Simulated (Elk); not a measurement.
# GdNi: which magnetic order is lowest, part 2 of 2

Wanted: the moments of GdNi and the energy of each order that was tried.

Elk 11.2.3 (patched build); PBE with U = 6.00 eV on Gd f; all-electron APW+lo, Dirac cores, scalar-relativistic bands.

So far. Step 2 (Run 1 (ferro ++++)): After 23 cycles the largest moment stands at 7.23 μB.

## 3. Order 2, typed as antiferro +--+

Another pattern of signs weighs the neighbour shells otherwise.

elk.in

```
tasks
  0

xctype
  20

rgkmax
  7.0

nempty
  8

swidth
  0.001837

reducebf
  0.6

epsengy
  1e-05

maxscl
  100

lmaxi
  3

spinpol
  .true.

sppath
  './'

avec
  3.56969264942 -9.79350564087 0.00000000000
  3.56969264942 9.79350564087 0.00000000000
  0.00000000000 0.00000000000 7.97653397205

atoms
  2
  'Gd.in'
  2
  0.8600000000 0.1400000000 0.2500000000   0.000000 0.000000 -0.500000
  0.1400000000 0.8600000000 0.7500000000   0.000000 0.000000 0.500000
  'Ni.in'
  2
  0.5720000000 0.4280000000 0.2500000000   0.000000 0.000000 0.100000
  0.4280000000 0.5720000000 0.7500000000   0.000000 0.000000 -0.100000

ngridk
  10 10 10

dft+u
  1 1
  1 3 0.220496 0.000000
```

Command:

```
$ OMP_NUM_THREADS=8 elk
```

Numbers of over 12 decimals in the logs are rounded to 6 here.

Log:

```text
Warning(init1): few empty states an atom for a second variation :    8.000000000
 they are its basis, with spin, DFT+U, afieldc (12 by default), in Hartree-Fock and RDMFT; 30 and more for pressures
Warning(gndstate): core states of species 2 leak from the muffin-tin :   0.2793527279E-03
Warning(gndstate): forces or DFT+U at lmaxo under 8 : 6
  [figures from our tests cut]: type lmaxo 8 and lmaxapw 10

--- INFO.OUT ---
┌─────────────────────────┐
│ Elk code version 11.2.3 │
└─────────────────────────┘

All units are atomic (Hartree, Bohr, etc.)

┌─────────────────────────────────────────────────┐
│ Ground-state run starting from atomic densities │
└─────────────────────────────────────────────────┘

Lattice vectors :
   3.569692649      -9.793505641       0.000000000
   3.569692649       9.793505641       0.000000000
   0.000000000       0.000000000       7.976533972

Species : 1 (Gd)
 parameters loaded from : Gd.in
 name : gadolinium
 nuclear charge    :   -64.00000000
 electronic charge :    64.00000000
 atomic mass :    286649.2145
 muffin-tin radius :    2.800000000
 number of radial points in muffin-tin :   1393
 inner part over the whole radius :   0.9992705866E-02
 number on inner part of muffin-tin    :    998
 approximate nuclear radius :   0.9600684756E-04
 number of mesh points to nuclear radius :    511
 atomic positions (lattice), magnetic fields (Cartesian) :
  1 :   0.36000000  0.14000000  0.25000000    0.00000000  0.00000000 -0.50000000
  2 :  -0.36000000 -0.14000000 -0.25000000    0.00000000  0.00000000  0.50000000

Species : 2 (Ni)
 parameters loaded from : Ni.in
 name : nickel
 nuclear charge    :   -28.00000000
 electronic charge :    28.00000000
 atomic mass :    106991.5231
 muffin-tin radius :    2.400000000
 number of radial points in muffin-tin :    993
 inner part over the whole radius :   0.9944305101E-02
 number on inner part of muffin-tin    :    701
 approximate nuclear radius :   0.7325707712E-04
 number of mesh points to nuclear radius :    335
 atomic positions (lattice), magnetic fields (Cartesian) :
  1 :   0.07200000  0.42800000  0.25000000    0.00000000  0.00000000  0.10000000
  2 :  -0.07200000 -0.42800000 -0.25000000    0.00000000  0.00000000 -0.10000000

Total number of atoms per unit cell :    4
Total muffin-tin volume :    299.7163167
 ratio of muffin-tin to unit cell volume :   0.5373993901

Spin treatment :
 spin-polarised
 global magnetic field (Cartesian) :    0.000000000       0.000000000       0.000000000
 collinear magnetisation in z-direction

Number of Bravais lattice symmetries :    8
Number of crystal symmetries         :    8
Crystal has inversion symmetry
Real symmetric eigensolver will be used

k-point grid :     10    10    10
k-point offset :    0.000000000       0.000000000       0.000000000
k-point set is reduced with full crystal symmetry group
Total number of k-points :      186

Muffin-tin radius times maximum |G+k| :    7.000000000
 using average radius
Maximum |G+k| for APW functions       :    2.692307692
Maximum (1/2)|G+k|²                   :    3.624260355
Maximum |G| for potential and density :    12.00000000
Constant for pseudocharge density :    8
 order of it for each species :   15  15
 order of it for pair densities of each species (exact exchange by exxq0 0: 15) :   11   8
Radial integration step length :    1

G-vector grid sizes :     40    40    32
Number of G-vectors :    16295

Maximum angular momentum used for
 APW functions            :    8
 outer part of muffin-tin :    6
 inner part of muffin-tin :    3

Number of empty states         :     32
Total number of valence states :    134
Total number of core states    :    116

Third-order local-orbitals added for an l without core states : T
Total number of local-orbitals :    112

Exchange-correlation functional :     20     0     0
 Perdew-Burke-Ernzerhof, Phys. Rev. Lett. 77, 3865 (1996)
 gradient requirement :    1
 generalised gradient approximation (GGA)

DFT+U calculation
 fully localised limit (FLL)
 see Phys. Rev. B 52, R5467 (1995)
 species : 1 (Gd), l = 3, U =   0.22049600, J =   0.00000000

Smearing type :    3
 Fermi-Dirac
Smearing width :   0.1837000000E-02
Effective electronic temperature (K) :    580.0787206

Mixing type :    3
 Broyden mixing, J. Phys. A: Math. Gen. 17, L317 (1984)

Kohn-Sham potential initialised from atomic data

┌──────────────────────────────┐
│ Self-consistent loop started │
└──────────────────────────────┘

┌─────────────────┐
│ Loop number : 1 │
└─────────────────┘

Energies :
 Fermi                       :     0.144465
 sum of occupied eigenvalues :     -15659.915612820
 electron kinetic            :      27700.304564639
 core electron kinetic       :      26951.659289639
 Coulomb                     :     -52674.261284013
 Coulomb potential           :     -42509.858353643
 nuclear-nuclear             :     -2549.2371197467
 electron-nuclear            :     -57801.379559537
 Hartree                     :      7676.3553952698
 Madelung                    :     -31419.332107192
 xc potential                :     -849.15735280094
 xc effective B-field        :     -1.339196
 external B-field            :      0.000000
 exchange                    :     -619.18327711199
 correlation                 :     -9.958741
 DFT+U                       :      1.515343
 electron entropic           :    -0.81386090230398E-03
 total energy                :     -25601.584208591
 (external B-field energy excluded from total)

Density of states at Fermi energy :    74.15788528
 (states/Hartree/unit cell)

Estimated indirect band gap :   0.9983128030E-04
 from k-point 72 to k-point 129
Estimated direct band gap   :   0.5218331834E-02
 at k-point 167

Charges :
 core                        :    116.0000000
 valence                     :    68.00000000
 interstitial                :    4.629425009
 muffin-tins (core leakage)
  species : 1 (Gd)
   atom 1                    :    61.69830218     (  0.1006509263E-04)
   atom 2                    :    61.69830218     (  0.1006509263E-04)
  species : 2 (Ni)
   atom 1                    :    27.98698531     (  0.2691284763E-03)
   atom 2                    :    27.98698531     (  0.2691284763E-03)
 total in muffin-tins        :    179.3705750
 total calculated charge     :    183.9981138
 total charge                :    184.0000000
 error                       :   0.1886155238E-02

Moments :
 interstitial                :  -0.3629550113E-17
 muffin-tins
  species : 1 (Gd)
   atom 1                    :    6.981600500
   atom 2                    :   -6.981600500
  species : 2 (Ni)
   atom 1                    :  -0.4700014891
   atom 2                    :   0.4700014891
 total in muffin-tins        :   0.8881784197E-15
 total moment                :   0.8845488696E-15

[... earlier loops left out ...]

┌──────────────────┐
│ Loop number : 23 │
└──────────────────┘

Energies :
 Fermi                       :     0.262577
 sum of occupied eigenvalues :     -15644.270916361
 electron kinetic            :      27691.206555510
 core electron kinetic       :      26952.825705932
 Coulomb                     :     -52667.572578162
 Coulomb potential           :     -42515.687978560
 nuclear-nuclear             :     -2549.2371197467
 electron-nuclear            :     -57782.413428522
 Hartree                     :      7664.0779701067
 Madelung                    :     -31409.728588882
 xc potential                :     -818.41780729862
 xc effective B-field        :     -1.371686
 external B-field            :      0.000000
 exchange                    :     -617.99404692393
 correlation                 :     -9.953555
 DFT+U                       :      1.529900
 electron entropic           :    -0.95879120266789E-03
 total energy                :     -25602.784684015
 (external B-field energy excluded from total)

Density of states at Fermi energy :    86.38222373
 (states/Hartree/unit cell)

Estimated indirect band gap :   0.4473807587E-03
 from k-point 65 to k-point 69
Estimated direct band gap   :   0.3006199873E-02
 at k-point 24

Charges :
 core                        :    116.0000000
 valence                     :    68.00000000
 interstitial                :    5.244514869
 muffin-tins (core leakage)
  species : 1 (Gd)
   atom 1                    :    62.08610656     (  0.9677461470E-05)
   atom 2                    :    62.08610656     (  0.9677461470E-05)
  species : 2 (Ni)
   atom 1                    :    27.29163600     (  0.2793527279E-03)
   atom 2                    :    27.29163600     (  0.2793527279E-03)
 total in muffin-tins        :    178.7554851
 total calculated charge     :    183.9981991
 total charge                :    184.0000000
 error                       :   0.1800934791E-02

Moments :
 interstitial                :  -0.1547708391E-16
 muffin-tins
  species : 1 (Gd)
   atom 1                    :    7.139494598
   atom 2                    :   -7.139494598
  species : 2 (Ni)
   atom 1                    :   0.1569138363E-01
   atom 2                    :  -0.1569138363E-01
 total in muffin-tins        :   0.1783295733E-14
 total moment                :   0.1767818649E-14

┌──────────────────────────────┐
│ Self-consistent loop stopped │
└──────────────────────────────┘

Warning : core states of species 2 leak from the muffin-tin :   0.2793527279E-03

Warning : forces or DFT+U at lmaxo under 8 : 6

Wrote STATE.OUT
```

Run time: 14 min. Hardware: 8 threads of Arm Neoverse V2, shared host; peak memory 1 GiB; 1.6 h of CPU time.

Spin moment in the muffin-tin sphere by atom:

| atom | spin moment in the muffin-tin sphere (μB) |
| --- | --- |
| Gd1 | 7.14 |
| Gd2 | -7.14 |
| Ni3 | 0.02 |
| Ni4 | -0.02 |

Numbers from this step:

```
density of states at the Fermi level : 3.174 states/eV/cell
moment between the spheres           : 0 μB
magnetization                        : 0 μB
final state                          : antiferromagnetic
```

The moments seeded on 2 Ni atoms fell under 0.15 μB.

It lies 10.6 meV a seeded atom over the first start, and its largest moment is 7.14 μB against 7.23 μB.

## 4. Run 3 (no spin polarisation)

A run without seeds gives the energy of the state without moments.

elk.in

```
tasks
  0

xctype
  20

rgkmax
  7.0

nempty
  8

swidth
  0.001837

epsengy
  1e-05

maxscl
  100

lmaxi
  3

sppath
  './'

avec
  3.56969264942 -9.79350564087 0.00000000000
  3.56969264942 9.79350564087 0.00000000000
  0.00000000000 0.00000000000 7.97653397205

atoms
  2
  'Gd.in'
  2
  0.8600000000 0.1400000000 0.2500000000   0.000000 0.000000 0.000000
  0.1400000000 0.8600000000 0.7500000000   0.000000 0.000000 0.000000
  'Ni.in'
  2
  0.5720000000 0.4280000000 0.2500000000   0.000000 0.000000 0.000000
  0.4280000000 0.5720000000 0.7500000000   0.000000 0.000000 0.000000

ngridk
  10 10 10

dft+u
  1 1
  1 3 0.220496 0.000000
```

Command:

```
$ OMP_NUM_THREADS=8 elk
```

Log:

```text
Warning(init1): few empty states an atom for a second variation :    8.000000000
 they are its basis, with spin, DFT+U, afieldc (12 by default), in Hartree-Fock and RDMFT; 30 and more for pressures
Warning(gndstate): failed to reach self-consistency after 100 loops
Warning(gndstate): core states of species 2 leak from the muffin-tin :   0.2794657324E-03
Warning(gndstate): forces or DFT+U at lmaxo under 8 : 6
  [figures from our tests cut]: type lmaxo 8 and lmaxapw 10

--- INFO.OUT ---
┌─────────────────────────┐
[...]
atom 2                    :    61.01591220     (  0.1165081672E-04)
  species : 2 (Ni)
   atom 1                    :    27.99874164     (  0.2794657324E-03)
   atom 2                    :    27.99874164     (  0.2794657324E-03)
 total in muffin-tins        :    178.0293077
 total calculated charge     :    183.9980759
 total charge                :    184.0000000
[...]
┌──────────────────────────────┐
│ Self-consistent loop stopped │
└──────────────────────────────┘

Warning : core states of species 2 leak from the muffin-tin :   0.2794657324E-03

Warning : forces or DFT+U at lmaxo under 8 : 6

Wrote STATE.OUT

[key lines of the parts left out:]
total energy                :     -25600.732342953
```

Wall time 15 min (8 threads); peak memory 0.67 GiB.

The run stopped without converging, so none of its numbers is a property of the system.

The energy still jumps by eV from cycle to cycle: the cycles are not settling, and other mixing or another start is needed.

After 100 loops the RMS change of the potential stands at 9e-01 Ha, and it does not fall steadily.

## 5. The states side by side

These are free energies at a smearing of 0.05 eV, so its entropy term is in the differences. They are divided by the number of seeded atoms, so that cells of unlike size compare.

Orders:

| start | final state | typed order kept | energy over the lowest (meV a seeded atom) | largest sphere moment (μB) | net moment (μB a primitive cell) | DOS at the Fermi level (states/eV a primitive cell) | mesh matched | CPU time (s) |
| --- | --- | --- | --- | --- | --- | --- | --- | --- |
| ferro ++++ | ferromagnetic | no | 0 | 7.229 | 14.8 | 2.947 | yes | 5875 |
| antiferro +--+ | antiferromagnetic | no | 10.62 | 7.139 | 0 | 3.174 | yes | 5634 |

## 6. Summary of results

```json
{"lowest state found": "ferromagnetic (typed ferro ++++)", "largest site moment": "7.23 μB", "next state": "antiferromagnetic, 10.6 meV a seeded atom higher"}
```

**Reading.** The lowest state found is ferromagnetic, reached from the start ferro ++++, with moments up to 7.23 μB. The next state costs 11 meV a seeded atom. The divisor counts seeded atoms that end without a moment (2 of 4 in the lowest run); counted by the atoms that keep one, the energies are 2 times larger. 1 start gave no converged result and is missing from the ranking; the run without spin is the one. This is the lowest of 2 finished starts, no proof of the ground state. The f shell is half filled, so the spin-only picture is fair.

[Logs and program files are shortened in this print: banners, set-up blocks, solver, clock and traceback lines can be left out without a mark of their own.]

[Logs are printed without paths, hosts, clocks, repeated set-up lines and the standing remarks that a program may print on its own settings, such as how far it seeks lower states.]

[Hosts, paths, dates, database ids (printed as entryN), source tags and the programs' standing remarks are cut or masked in the printed files.]

[Where a cell is said to come from a database of computed structures, the database is the Materials Project.]
